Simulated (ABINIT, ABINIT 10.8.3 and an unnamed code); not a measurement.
# Excitons of SrAlSiH (P3m1) on ever denser meshes

How far does the k mesh set the exciton binding of SrAlSiH (P3m1)?

Method: LDA and many-body steps on it, plane waves, in ABINIT 10.8.3 and the unnamed code.

## 1. Set-up

The structure is trigonal, space group P3m1 (No. 156). The conventional cell has a = 4.229 Å, b = 4.229 Å, c = 4.965 Å, α = 90.00°, β = 90.00°, γ = 120.00°. Nearest to Sr lie 3 H at 2.50 Å and 3 Si at 3.29 Å. Nearest to Al lie 1 H at 1.75 Å and 3 Si at 2.49 Å. Nearest to Si lie 3 Al at 2.49 Å and 3 Sr at 3.29 Å and 3 H at 3.30 Å. Nearest to H lie 1 Al at 1.75 Å and 3 Sr at 2.50 Å. Farther neighbours are not listed.

The cell and positions are those that the Materials Project relaxed with its own functionals (PBE, PBE+U or r2SCAN), kept fixed.

## 2. Empty states on the mesh, 3×3×2 mesh, 84 bands

This step: ABINIT 10.8.3; DFT, LDA, plane waves, norm-conserving pseudopotentials.

The sums over transitions need many empty states on a uniform mesh; this step solves for them.

File run.abi:

```
acell 3*1.0 Angstrom
rprim 
  4.229390707967 0.000000000008 0.000000000000
  -2.114695353990 3.662759795625 0.000000000000
  0.000000000000 0.000000000000 4.964784000000
ntypat 4
znucl 38 13 14 1
natom 4
typat 1 2 3 4
xred 
  0.000000000000 0.000000000000 0.000185000000
  0.666666666667 0.333333333333 0.460426000000
  0.333333333333 0.666666666667 0.554735000000
  0.666666666667 0.333333333333 0.107654000000
pp_dirpath "pseudos"
pseudos "Sr.upf, Al.upf, Si.upf, H.upf"
ecut 31
ngkpt 3 3 2
nshiftk 1
shiftk 0 0 0
kptopt 1
chksymbreak 0
iscf -2
irdden 1
istwfk *1
nband 84
nbdbuf 6
tolwfr 1e-09
nstep 60
prtvol 0
indata_prefix "in"
outdata_prefix "out"
tmpdata_prefix "tmp"
```

The run is started by

```bash
$ OMP_NUM_THREADS=1 mpirun -n 4 abinit run.abi > log
```

Numbers of over 12 decimals in the logs are rounded to 6 here.

What it wrote:

```text
.Version 10.8.3 of ABINIT. v10.8.2 released Aug 2026.

 Symmetries : space group P3 m 1 (#156); Bravais hP (primitive hexag.)
[... echo of the input left out ...]
== DATASET  1 ==================================================================
-   mpi_nproc: 4, omp_nthreads: 1 (-1 if OMP is not activated)

--- !DatasetInfo
iteration_state: {dtset: 1, }
dimensions: {natom: 4, nkpt: 6, mband: 84, nsppol: 1, nspinor: 1, nspden: 1, mpw: 4308, }
cutoff_energies: {ecut:  31.0, pawecutdg:  -1.0, }
[...]
1.51004    1.51598    1.56385    1.63811    1.64009    1.64009    1.67811    1.70495
   1.70495    1.71094    1.76459    1.80461    1.80461    1.85757    1.85757    1.88217
   1.89182    1.89182    1.94598    1.97384
 prteigrs : prtvol=0 or 1, do not print more k-points.

== END DATASET(S) ==============================================================
================================================================================

 -outvars: echo values of variables after computation  --------
            nband          84
             nkpt           6
          spgroup         156
 [... the other variables as echoed above ...]

 Calculation completed.
```

The job ended after 20 s (4 MPI ranks of Arm Neoverse V2, shared host; peak memory 0.3 GiB).

This step gave:

```yaml
gap: 0.8991 eV
k_of_the_valence_top: 0, 0, 0.5
k_of_the_conduction_bottom: 0.3333, 0, 0
least_direct_gap: 1.724 eV
k_points_computed: 6
lowest_point_of_the_top_converged_band_above_the_valence_top: 41.61 eV
```

On this mesh the gap is 0.899 eV.

The density comes from a self-consistent run that is not shown.

## 3. Screening, 3×3×2 mesh, 78 bands, screening to 119.7 eV

The RPA dielectric matrix is built and inverted for each q.

This step: RPA screening on LDA, plane waves, norm-conserving pseudopotentials.

Edit run.abi of step 2 so:

```diff
@@ -22,10 +22,11 @@
 chksymbreak 0
-iscf -2
-irdden 1
 istwfk *1
-nband 84
-nbdbuf 6
-tolwfr 1e-09
-nstep 60
-prtvol 0
+occopt 1
+irdwfk 1
+optdriver 3
+nband 78
+ecuteps 4.4
+inclvkb 2
+awtr 1
+symchi 1
 indata_prefix "in"
```

What it wrote:

```text
.Version 10.8.3 of ABINIT. v10.8.2 released Aug 2026.

 Symmetries : space group P3 m 1 (#156); Bravais hP (primitive hexag.)
[... echo of the input left out ...]
== DATASET  1 ==================================================================
-   mpi_nproc: 4, omp_nthreads: 1 (-1 if OMP is not activated)

--- !DatasetInfo
iteration_state: {dtset: 1, }
dimensions: {natom: 4, nkpt: 6, mband: 78, nsppol: 1, nspinor: 1, nspden: 1, mpw: 4308, }
cutoff_energies: {ecut:  31.0, pawecutdg:  -1.0, }
[...]
--------------------------------------------------------------------------------
[... chi0 elements left out ...]
 For q-point:  0.000010 0.000020 0.000030
  dielectric constant =  21.3565
  dielectric constant without local fields =  24.1726

  Average fulfillment of the sum rule on Im[epsilon] for q-point    1 :     76.41  [%]
[... wings left out ...]
  q-point number  2        q = ( 0.333333, 0.000000, 0.000000) [r.l.u.]
--------------------------------------------------------------------------------
[... chi0 elements left out ...]
  Average fulfillment of the sum rule on Im[epsilon] for q-point    2 :     83.62  [%]

 [... 4 further q-points ...]
```

Run time: 7 s. Hardware: 4 MPI ranks; peak memory 0.55 GiB.

Numbers from this step:

| Property | Result |
| --- | --- |
| ε∞ with local fields, on this mesh, along the program's q direction | 21.36 |
| the same without local fields | 24.17 |
| plasma frequency | 17.96 eV |
| plane waves in the screening matrix | 225 |

Local fields lower ε∞ by 12 %. On a Γ-centred mesh this coarse the value itself is usually too large, while a short band sum pulls it down.

## 4. Self-energy, 3×3×2 mesh, 78 bands, screening to 119.7 eV

The self-energy is evaluated for the states that the input lists, and the levels follow from it, in one-shot runs by the linearised quasiparticle equation.

This step: G0W0 on LDA, plane waves, norm-conserving pseudopotentials.

Edit run.abi of step 3 so:

```diff
@@ -25,8 +25,19 @@
 irdwfk 1
-optdriver 3
+optdriver 4
 nband 78
+gwcalctyp 0
+ecutsigx 31
+symsigma 1
+nkptgw 3
+kptgw 
+  0.0000000000 0.0000000000 0.5000000000
+  0.3333333333 0.0000000000 0.0000000000
+  0.0000000000 0.0000000000 0.0000000000
+bdgw 
+  7 11
+  8 11
+  8 12
 ecuteps 4.4
-inclvkb 2
-awtr 1
-symchi 1
+irdscr 1
+ppmodel 1
 indata_prefix "in"
```

What it wrote:

```text
.Version 10.8.3 of ABINIT. v10.8.2 released Aug 2026.

 Symmetries : space group P3 m 1 (#156); Bravais hP (primitive hexag.)
[... echo of the input left out ...]
== DATASET  1 ==================================================================
-   mpi_nproc: 4, omp_nthreads: 1 (-1 if OMP is not activated)

--- !DatasetInfo
iteration_state: {dtset: 1, }
dimensions: {natom: 4, nkpt: 6, mband: 78, nsppol: 1, nspinor: 1, nspden: 1, mpw: 4308, }
cutoff_energies: {ecut:  31.0, pawecutdg:  -1.0, }
[...]
Band     E0 <VxcDFT>   SigX SigC(E0)      Z dSigC/dE  Sig(E)    E-E0       E
[...]
11   8.508  -9.456  -4.949  -4.056   0.763  -0.311  -9.112   0.344   8.852
       12   8.508  -9.456  -4.949  -4.056   0.763  -0.311  -9.112   0.344   8.852

== END DATASET(S) ==============================================================
================================================================================

 -outvars: echo values of variables after computation  --------
           etotal      0.0000000000E+00
            nband          78
             nkpt           6
          spgroup         156
 [... the other variables as echoed above ...]

 Calculation completed.
```

The job ended after 7.2 s (4 MPI ranks; peak memory 0.53 GiB; 28 s of CPU time).

This step gave:

```yaml
g0w0_gap_on_the_points_computed: 1.435 eV
starting_gap_on_the_mesh: 0.8991 eV
k_of_the_valence_top: 0, 0, 0.5
k_of_the_conduction_bottom: 0.3333, 0, 0
least_direct_g0w0_gap_on_the_computed_points: 2.291 eV
```

The gap on the mesh goes from 0.90 eV to 1.44 eV, a correction of +0.54 eV.

The gap opens by 0.536 eV; the next steps shift the empty bands rigidly by 0.536 eV.

## 5. Excitons

Light makes an electron and a hole together. The Bethe-Salpeter equation adds their screened attraction and their exchange, in a window of bands around the gap.

This step: Bethe-Salpeter equation on LDA with a scissors shift, plane waves, norm-conserving pseudopotentials.

Edit run.abi of step 4 so:

```diff
@@ -25,19 +25,17 @@
 irdwfk 1
-optdriver 4
-nband 78
-gwcalctyp 0
-ecutsigx 31
-symsigma 1
-nkptgw 3
-kptgw 
-  0.0000000000 0.0000000000 0.5000000000
-  0.3333333333 0.0000000000 0.0000000000
-  0.0000000000 0.0000000000 0.0000000000
-bdgw 
-  7 11
-  8 11
-  8 12
-ecuteps 4.4
+optdriver 99
+bs_calctype 1
+mbpt_sciss 0.536 eV
+bs_loband 6
+nband 18
+bs_exchange_term 1
+bs_coulomb_term 11
+bs_coupling 0
+bs_algorithm 1
+bs_freq_mesh 0 8 0.05 eV
+zcut 0.15 eV
+ecuteps 4
+ecutwfn 15.5
+inclvkb 2
 irdscr 1
-ppmodel 1
 indata_prefix "in"
```

What it wrote:

```text
.Version 10.8.3 of ABINIT. v10.8.2 released Aug 2026.

 Symmetries : space group P3 m 1 (#156); Bravais hP (primitive hexag.)
[... echo of the input left out ...]
== DATASET  1 ==================================================================
-   mpi_nproc: 4, omp_nthreads: 1 (-1 if OMP is not activated)

--- !DatasetInfo
iteration_state: {dtset: 1, }
dimensions: {natom: 4, nkpt: 6, mband: 18, nsppol: 1, nspinor: 1, nspden: 1, mpw: 1542, }
cutoff_energies: {ecut:  15.5, pawecutdg:  -1.0, }
electrons: {nelect:   1.80000000E+01, charge:   0.00000000E+00, occopt:   1.00000000E+00, tsmear:   1.00000000E-02, }

 Exciton: Calculation of dielectric properties by solving the Bethe-Salpeter equation
 in frequency domain and reciprocal space on a transitions basis set.
 Based on a program developed by L. Reining, V. Olevano, F. Sottile,
 S. Albrecht, and G. Onida. Incorporated in ABINIT by M. Giantomassi.

.Using double precision arithmetic ; gwpc =  8

[... cell and pseudopotentials left out ...]
--------------------------------------------------------------------------------

 ==== K-mesh for the wavefunctions ====
 Number of points in the irreducible wedge :     6
[... list of points left out ...]
 Together with  6 symmetry operations and time-reversal symmetry
 yields    18 points in the full Brillouin Zone.

 ==== Q-mesh for the screening function ====
 Number of points in the irreducible wedge :     6
[... list of points left out ...]
 Together with  6 symmetry operations and time-reversal symmetry
 yields    18 points in the full Brillouin Zone.

 vcoul_init : cutoff-mode = AUXILIARY_FUNCTION
 q-points for optical limit:   1
     1)      0.000010    0.000020    0.000030
 setmesh: FFT mesh size selected  =    20x   20x   25
          total number of points  =        10000

 ==== Fundamental parameters for the solution of the Bethe-Salpeter equation: ====
 Algorithm: Direct diagonalization.
 Dimension of the v, W matrices,  npweps  = 213
 Cutoff for the wavefunctions,    npwwfn  = 1499
 Number of k-points in the IBZ,   nkibz   = 6
 Highest empty band included,     nband   = 18
 === Spin UP ===
 Number of resonant transitions          648
 Lowest occupied state                   6
 Highest occupied state                  9
 Lowest unoccupied state                 10
 Highest unoccupied state                18
 Minimum frequency [eV]           Emin    =   0.00
 Maximum frequency [eV]           Emax    =   8.00
 Frequency step [eV]              dE      =   0.05
 Lorentzian broadening [eV]       eta     =   0.15
 RPA L0 with KS energies and KS wavefunctions
 Scissors operator energy [eV] =          0.54
 Local fields effects (v term) included
 Excitonic effects (W term) included
 Full W_GG' included
 W is read from an external SCR file
 Resonant-only calculation (Hermitian case)

 Calculating epsilon_Macro(q-->0,w), along the following directions:
 q = (  1.101609  0.000000  0.000000) [r.l.u.]
 q = (  0.000000  1.101609  0.000000) [r.l.u.]
 q = (  0.000000  0.000000  1.493205) [r.l.u.]
 q = (  1.272028 -0.636014  0.000000) [r.l.u.]
 q = (  0.000000  1.101609  0.000000) [r.l.u.]
 q = (  0.000000  0.000000  1.493205) [r.l.u.]
 Number of electrons calculated from density =   17.9966; Expected =   18.0000
 average of density, n =  0.034674
 r_s =    1.9024
 omega_plasma =   17.9622 [eV]

. Writing resonant excitonic Hamiltonian on file out_BSR; file size=   0.00 [Gb].
 Direct diagonalization of the resonant excitonic Hamiltonian, Matrix size= 648
. Using LAPACK sequential version.
 Excitonic eigenvalues in eV up to n=   32
   2.11984   2.12126   2.15156   2.15160   2.24039   2.24100   2.27025   2.27039
   2.27703   2.29078   2.37097   2.38314   2.41121   2.41320   2.44639   2.47105
   2.47386   2.58846   2.60915   2.61218   2.65639   2.65857   2.66116   2.66848
   2.66938   3.04840   3.05316   3.08583   3.09691   3.10422   3.10742   3.12425

 First excitonic eigenvalue=    2.12 [eV]
 Last  excitonic eigenvalue=   14.41 [eV]

 GW  direct gap       2.26  0.00 [eV]
 EXC direct gap       2.12  0.00 [eV]
 EXC binding energy   0.14  0.00 [eV]

 Excitonic eigenvalues up to the GW energy gap [eV]
  1 (  2.12  0.00)
  2 (  2.12  0.00)
  3 (  2.15  0.00)
  4 (  2.15  0.00)
  5 (  2.24  0.00)
  6 (  2.24  0.00)

 Macroscopic dielectric function:
 omega [eV] <KS_RPA_nlf>  <GW_RPA_nlf>  <BSE>
   0.0000  24.9919   0.0000  20.6814   0.0000  22.2844   0.0000
   0.0500  25.0028   0.0667  20.6871   0.0346  22.2918   0.0453
   0.1000  25.0356   0.1339  20.7042   0.0693  22.3142   0.0909
   0.1500  25.0904   0.2020  20.7328   0.1043  22.3516   0.1369
   0.2000  25.1676   0.2714  20.7729   0.1397  22.4042   0.1835
   0.2500  25.2678   0.3427  20.8248   0.1757  22.4722   0.2311
   0.3000  25.3915   0.4163  20.8887   0.2125  22.5560   0.2798
   0.3500  25.5397   0.4930  20.9648   0.2501  22.6560   0.3299
   0.4000  25.7133   0.5732  21.0534   0.2888  22.7727   0.3818
   0.4500  25.9135   0.6577  21.1549   0.3288  22.9067   0.4356

 Writing KS-RPA macroscopic dielectric function without local fields to file: out_RPA_NLF_MDF
 Writing GW-RPA macroscopic dielectric function without local fields to file: out_GW_NLF_MDF
 Writing EXC Macroscopic dielectric function to file: out_EXC_MDF

== END DATASET(S) ==============================================================
================================================================================

 -outvars: echo values of variables after computation  --------
           etotal      0.0000000000E+00
            nband          18
             nkpt           6
          spgroup         156
 [... the other variables as echoed above ...]

 Calculation completed.
```

Run time: 8.6 s. Hardware: 4 MPI ranks; peak memory 0.34 GiB.

This step gave:

* direct gap of the transition levels: 2.260 eV
* transitions in the window: 648
* first strong exciton (over a fiftieth of the strongest listed): 2.120 eV
* lowest state: 2.120 eV
* binding of the lowest state below the direct gap: 0.1399 eV
* Coulomb term of one mesh cell: 0.1718 eV

The binding is 0.81 times the screened Coulomb term of one mesh cell (0.17 eV), so it is not shown settled.

The lowest state lies at 2.120 eV, 0.140 eV under the direct gap.

Lines within 3 meV are set at the lowest of them, and the highest group, which the list may cut short, is left out. Exciton lines, with heights relative to the strongest:

```tsv
position (eV)	lines merged	oscillator strength, relative
2.120	2	11
2.152	2	5.3
2.240	2	0.1
2.270	2	3.7
2.277	1	8.7
2.291	1	10
2.371	1	2.0
2.383	1	0.0
2.411	2	100
2.446	1	1.1
```

The ε₂ has structure finer than the step of the table below, so its rows give means over 0.2 eV, whole bins alone (the curve runs from 0 to 7.95 eV). Peaks (eV: height): BSE 2.40: 93.3, 3.35: 29.2; no electron-hole interaction 2.75: 74.0, 3.50: 41.4; Kohn-Sham, no shift 2.20: 74.1, 2.95: 41.0.

Mean over the three Cartesian directions of q; broadening 0.15 eV; transition window only. Limits: finite bands, cutoff and mesh; no spin-orbit coupling; coarse k mesh; exciton not shown settled in the k mesh. Table of ε₂ by photon energy; means over each step:

```tsv
photon energy (eV)	BSE	no electron-hole interaction	Kohn-Sham, no shift
0.2	0.184	0.140	0.273
0.4	0.383	0.290	0.576
0.6	0.614	0.460	0.952
0.8	0.905	0.666	1.47
1.0	1.30	0.933	2.27
1.2	1.88	1.30	3.69
1.4	2.81	1.85	6.92
1.6	4.53	2.77	16.8
1.8	8.39	4.55	34.7
2.0	20.0	9.02	52.0
2.2	48.0	22.6	68.7
2.4	85.9	39.6	36.3
2.6	56.7	59.5	21.2
2.8	24.3	62.8	26.8
3.0	17.7	27.6	37.4
3.2	22.0	21.4	23.4
3.4	26.7	32.2	16.6
3.6	19.2	33.9	16.1
3.8	13.6	20.1	11.1
4.0	12.5	16.4	7.89
4.2	8.75	14.9	7.68
4.4	6.49	9.75	7.57
4.6	6.33	7.69	7.07
4.8	4.82	7.56	6.30
5.0	5.17	7.87	8.78
5.2	5.00	6.32	6.94
5.4	7.40	7.10	4.31
5.6	6.03	8.81	3.74
5.8	4.81	5.97	4.86
6.0	4.70	3.81	4.58
6.2	4.98	4.17	3.46
6.4	5.02	4.83	2.73
6.6	4.13	4.38	2.50
6.8	3.30	3.10	2.75
7.0	3.20	2.68	2.43
7.2	2.89	2.49	1.49
7.4	2.70	2.85	1.55
7.6	1.70	2.06	1.75
7.8	1.43	1.44	1.62
```

## 6. Triplet (no exchange term)

Edit run.abi of step 5 so:

```diff
@@ -28,5 +28,5 @@
 mbpt_sciss 0.536 eV
-bs_loband 6
-nband 18
-bs_exchange_term 1
+bs_loband 7
+nband 15
+bs_exchange_term 0
 bs_coulomb_term 11
@@ -34,3 +34,3 @@
 bs_algorithm 1
-bs_freq_mesh 0 8 0.05 eV
+bs_freq_mesh 0 6 0.05 eV
 zcut 0.15 eV
```

What it wrote:

```text
.Version 10.8.3 of ABINIT. v10.8.2 released Aug 2026.

 Symmetries : space group P3 m 1 (#156); Bravais hP (primitive hexag.)
[... echo of the input left out ...]
== DATASET  1 ==================================================================
-   mpi_nproc: 4, omp_nthreads: 1 (-1 if OMP is not activated)

--- !DatasetInfo
iteration_state: {dtset: 1, }
dimensions: {natom: 4, nkpt: 6, mband: 15, nsppol: 1, nspinor: 1, nspden: 1, mpw: 1542, }
cutoff_energies: {ecut:  15.5, pawecutdg:  -1.0, }
electrons: {nelect:   1.80000000E+01, charge:   0.00000000E+00, occopt:   1.00000000E+00, tsmear:   1.00000000E-02, }

 Exciton: Calculation of dielectric properties by solving the Bethe-Salpeter equation
 in frequency domain and reciprocal space on a transitions basis set.
 Based on a program developed by L. Reining, V. Olevano, F. Sottile,
 S. Albrecht, and G. Onida. Incorporated in ABINIT by M. Giantomassi.

.Using double precision arithmetic ; gwpc =  8

[... cell and pseudopotentials left out ...]
--------------------------------------------------------------------------------

 ==== K-mesh for the wavefunctions ====
 Number of points in the irreducible wedge :     6
[... list of points left out ...]
 Together with  6 symmetry operations and time-reversal symmetry
 yields    18 points in the full Brillouin Zone.

 ==== Q-mesh for the screening function ====
 Number of points in the irreducible wedge :     6
[... list of points left out ...]
 Together with  6 symmetry operations and time-reversal symmetry
 yields    18 points in the full Brillouin Zone.

 vcoul_init : cutoff-mode = AUXILIARY_FUNCTION
 q-points for optical limit:   1
     1)      0.000010    0.000020    0.000030
 setmesh: FFT mesh size selected  =    20x   20x   25
          total number of points  =        10000
[...]
average of density, n =  0.034674
 r_s =    1.9024
 omega_plasma =   17.9622 [eV]

. Writing resonant excitonic Hamiltonian on file out_BSR; file size=   0.00 [Gb].
 Direct diagonalization of the resonant excitonic Hamiltonian, Matrix size= 324
. Using LAPACK sequential version.
 Excitonic eigenvalues in eV up to n=   32
   2.07507   2.07746   2.09782   2.09804   2.12167   2.19671   2.19765   2.21571
   2.26181   2.26190   2.30445   2.30976   2.31389   2.31626   2.37416   2.39759
   2.39925   2.55785   2.57234   2.57502   2.62470   2.62902   2.64055   2.64119
   2.66121   3.00528   3.01752   3.05384   3.07043   3.07554   3.08236   3.09399

 First excitonic eigenvalue=    2.08 [eV]
 Last  excitonic eigenvalue=    9.61 [eV]

 GW  direct gap       2.26  0.00 [eV]
 EXC direct gap       2.08  0.00 [eV]
 EXC binding energy   0.18  0.00 [eV]

 Excitonic eigenvalues up to the GW energy gap [eV]
  1 (  2.08  0.00)
  2 (  2.08  0.00)
  3 (  2.10  0.00)
[...]
7 (  2.20  0.00)
  8 (  2.22  0.00)

 Macroscopic dielectric function:
 omega [eV] <KS_RPA_nlf>  <GW_RPA_nlf>  <BSE>
   0.0000  24.7154   0.0000  20.4223   0.0000  24.0620   0.0000
   0.0500  24.7263   0.0667  20.4280   0.0345  24.0712   0.0565
   0.1000  24.7590   0.1338  20.4451   0.0692  24.0991   0.1133
[...]
0.4000  25.4360   0.5726  20.7937   0.2883  24.6713   0.4787
   0.4500  25.6361   0.6570  20.8950   0.3283  24.8391   0.5471

 Writing KS-RPA macroscopic dielectric function without local fields to file: out_RPA_NLF_MDF
 Writing GW-RPA macroscopic dielectric function without local fields to file: out_GW_NLF_MDF
 Writing EXC Macroscopic dielectric function to file: out_EXC_MDF

== END DATASET(S) ==============================================================
================================================================================

 -outvars: echo values of variables after computation  --------
           etotal      0.0000000000E+00
            nband          15
             nkpt           6
          spgroup         156
 [... the other variables as echoed above ...]

 Calculation completed.
```

Run time: 4.5 s. Hardware: 4 MPI ranks; peak memory 0.32 GiB.

The lowest triplet lies at 2.075 eV; without spin-orbit coupling triplets are dark, so no spectrum is read.

(Continued in part 2 of 3.)

[Paths, hosts, dates, memory and timing lines, banners, echoed tables and standing remarks are left out of the program output.]

[Logs are printed without paths, hosts, clocks, repeated set-up lines and the standing remarks that a program may print on its own settings, such as how far it seeks lower states.]

[Runs of the session that timed out or met a known fault of the program may be left out.]

[Hosts, paths, dates, database ids (printed as entryN), source tags and the programs' standing remarks are cut or masked in the printed files.]

[G0W0 gaps are taken among the corrected bands and points alone; a level outside them can change the order at an edge.]

[Where the unnamed code stands beside ABINIT at settings called matched, ABINIT's density can come from a denser mesh and the files from another edition; pairs whose starting gaps differed by over 0.03 eV were left out, so agreement reads better than it is.]
